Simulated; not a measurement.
# The (311) face of bcc K (18-atom slab): surface electronic structure, part 3 of 3

Wanted: the bands by layer, the work function or ionisation potential, and valence spectra of the (311) face of bcc K (18-atom slab).

DFT, LDA, plane-wave PAW, default files, scalar-relativistic.

So far, work function, upper face (eV): step 3 (relaxation) 2.38.

The database entry behind the starting cell lists a temperature near 5 K, so it need not match the best structure at ambient conditions.

### 4. Layer-resolved bands, DOS and potential (continued)

Simulated valence spectra by photon energy, shown to 13 eV, since a deeper line would dwarf them at some energies; the 100 % can be that line's tail at the edge; this run's widths, added to any smearing of the DOS itself: Gaussian 0.6 eV, Lorentzian 0.1 eV plus 0.03 an eV of depth. Intensity against binding energy, zero at the Fermi level; values in % of the maximum within 13 eV:

```csv
binding energy (eV),21.2 eV,150 eV,1253.6 eV,1486.7 eV,5414.7 eV
-1.0,1.47,3.15,3.84,3.81,2.07
-0.5,7.93,5.86,9.71,10.2,8.47
0.0,60.4,26.7,56.2,61.2,60.2
0.5,99.7,41.8,91.3,99.7,99.7
1.0,81.8,34.6,76.2,83.1,83.1
1.5,56.1,24.7,54.1,59.0,58.4
2.0,27.2,13.9,28.6,30.9,29.3
2.5,6.08,6.37,9.63,9.95,7.35
3.0,1.31,4.95,5.58,5.43,2.40
3.5,0.660,5.09,5.36,5.13,1.82
4.0,0.425,5.42,5.57,5.29,1.68
4.5,0.300,5.86,5.94,5.62,1.67
5.0,0.225,6.38,6.41,6.06,1.72
5.5,0.175,7.00,7.00,6.60,1.82
6.0,0.141,7.72,7.70,7.25,1.96
6.5,0.116,8.58,8.53,8.03,2.14
7.0,0.0968,9.59,9.52,8.96,2.37
7.5,0.0822,10.8,10.7,10.1,2.64
8.0,0.0708,12.2,12.1,11.4,2.98
8.5,0.0615,14.0,13.9,13.1,3.39
9.0,0.0540,16.2,16.0,15.1,3.91
9.5,0.0478,18.9,18.8,17.6,4.56
10.0,0.0426,22.4,22.3,20.9,5.39
10.5,0.0382,27.0,26.8,25.2,6.49
11.0,0.0345,33.2,33.0,31.0,7.97
11.5,-,41.8,41.5,39.0,10.0
12.0,-,54.1,53.9,50.7,13.0
12.5,-,73.0,72.9,68.5,17.6
```

Maxima picked by a test of local sharpness, so broad peaks and shoulders can be missing; peaks within 0.45 eV of a curve's cut are left out. Valence peaks, by row:

```csv
photon energy (eV),binding energy (eV),height (% of the maximum within 13 eV),main shell,its share (%)
21.2,0.5,100,K 4s,98.54
150,15.65,5464,K 3p,99.99
150,0.5,41.96,K 4s,89.24
1254,15.65,5405,K 3p,99.97
1254,0.5,91.58,K 4s,95.6
1487,15.65,5079,K 3p,99.97
1487,0.5,100,K 4s,96.22
5415,15.6,1303,K 3p,99.88
5415,0.5,100,K 4s,99.05
```

The planar mean, electrostatic potential oscillates, so the rows of the table below give means over windows of 1 Å about each position, cut where the curve ends. Its maxima inside the range that stand out by 2 % of the span (Å: eV): 10.6: -0.235, 14.1: -0.499, 16.8: -0.235. Its minima: 8.4: -1.26, 11.7: -1.19, 15.7: -1.19, 19.0: -1.26.

From the Fermi level. The planar mean, electrostatic potential by z; means over each step:

z (Å), planar mean, electrostatic potential (eV) and a bar from the least value:
```
        0       2.37 ##############################
        1       2.37 ##############################
        2       2.37 ##############################
        3       2.37 ##############################
        4       2.36 ##############################
        5       2.32 ##############################
        6       2.12 ############################
        7       1.12 ###################
        8      -0.91 ##
        9      -1.18 
       10      -0.66 ####
       11      -0.57 #####
       12      -0.99 ##
       13      -0.58 #####
       14      -0.54 #####
       15      -0.79 ###
       16      -0.92 ##
       17      -0.41 #######
       18      -1.06 #
       19      -1.19 
       20       0.26 ############
       21       1.91 ##########################
       22       2.27 #############################
       23       2.35 ##############################
       24       2.37 ##############################
       25       2.37 ##############################
       26       2.37 ##############################
       27       2.37 ##############################
```

Table of broadened DOS, unweighted empty DOS by E, zero at the Fermi level; read off at these points:

```csv
E (eV),"broadened DOS, unweighted empty DOS (states/eV/cell)"
-0.93,0.00308
-0.72,0.0435
-0.53,0.357
-0.33,1.74
-0.12,5.19
-0.03,7.60
0.07,10.1
0.17,12.5
0.38,15.9
0.57,18.2
0.78,20.7
0.97,23.6
1.18,26.5
1.38,29.1
1.57,31.1
1.77,32.5
1.98,33.4
2.08,33.8
2.27,34.4
2.48,35.7
2.67,38.8
2.88,42.6
3.08,45.1
```

The spectra weight each projected shell by its atomic cross section (Dirac–Hartree–Slater) and angular factor, for linear light with the analyser at 10° from the polarisation. Broadening, on top of any smearing of the DOS itself: a Gaussian of 0.6 eV and a Lorentzian of 0.1 eV plus 0.03 times the binding energy (full widths), Fermi edge at 300 K. Each atom is damped by exp[−depth/(λ cos θ)], θ = 0° from the normal, λ from the universal curve. Curves are cut 10 eV under the photon energy, above any shell that the free atom's threshold puts out of reach, or at the lower edge of the window: 11.2 eV at 21.2 eV, 17.9 eV at 150 eV, 17.9 eV at 1253.6 eV, 17.9 eV at 1486.7 eV and 17.9 eV at 5414.7 eV. A star in tables and legends marks shells that hold the states left over by the projection (0.4 % of the filled ones), a stand-in for orbitals that the files don't project on. Dipole terms alone, which is rough above 3 keV; no background, satellites or final-state effects.

Share of each shell in the spectrum's area (%), by photon energy:

```csv
shell,21.2 eV,150 eV,1253.6 eV,1486.7 eV,5414.7 eV
K 4s,98.8,0.8,2.0,2.3,8.8
K 3p,0.0,99.1,98.0,97.7,91.2
```

Regions along c: top from 17.5 to 23.7 Å, middle from 11.5 to 15.9 Å.

The largest force component on a free atom is 0.009 eV/Å, so the atoms are at rest for these settings too. At the Fermi level the DOS is 16.03 states/eV a cell, and on the broadened curves K 4s holds 90 % of the total there.

### 5. Results

```yaml
work_function: 2.37 eV
```

In words: The Fermi level of the (311) face of bcc K (18-atom slab) lies 2.37 eV below the vacuum. Only the strongest levels a point were stored, too few to count surface states. At 21.2 eV the valence spectrum has its highest listed peak within 10.8 eV at 0.5 eV (K 4s). At 1486.7 eV the valence spectrum has its highest listed peak within 13 eV at 0.5 eV (K 4s), and the deeper K 3p line at 15.7 eV is higher still (without the spin–orbit splitting that a measurement shows). The shell named is the one with most of the intensity, cross sections included, not always the one with most states there. The slab's own atoms span 11.9 Å, so bulk bands appear as a few quantum-well levels, and states of the two faces can mix.

Wall times of the underlying runs (LDA, K, cutoff 420 eV), all on 4 threads of Arm Neoverse V1, shared host:

| run | atoms | k-mesh | dense mesh | wall time |
| --- | --- | --- | --- | --- |
| SCF and DOS | 1 | 12×12×12 | 16×16×16 | 2.4 s |
| relaxation of atoms | 18 | 6×6×1 | – | 6.5 min |
| SCF, states at listed k-points and DOS | 18 | 8×8×1 | – | 9.5 min |

[Logs are printed without paths, hosts, clocks, repeated set-up lines and the standing remarks that a program may print on its own settings, such as how far it seeks lower states.]

[Hosts, paths, dates, database ids (printed as entryN), source tags and the programs' standing remarks are cut or masked in the printed files.]

[Maps of the electrostatic potential energy from the program leave out the sawtooth potential of an applied field or a dipole correction, so their vacuum need not be flat; work functions include it.]
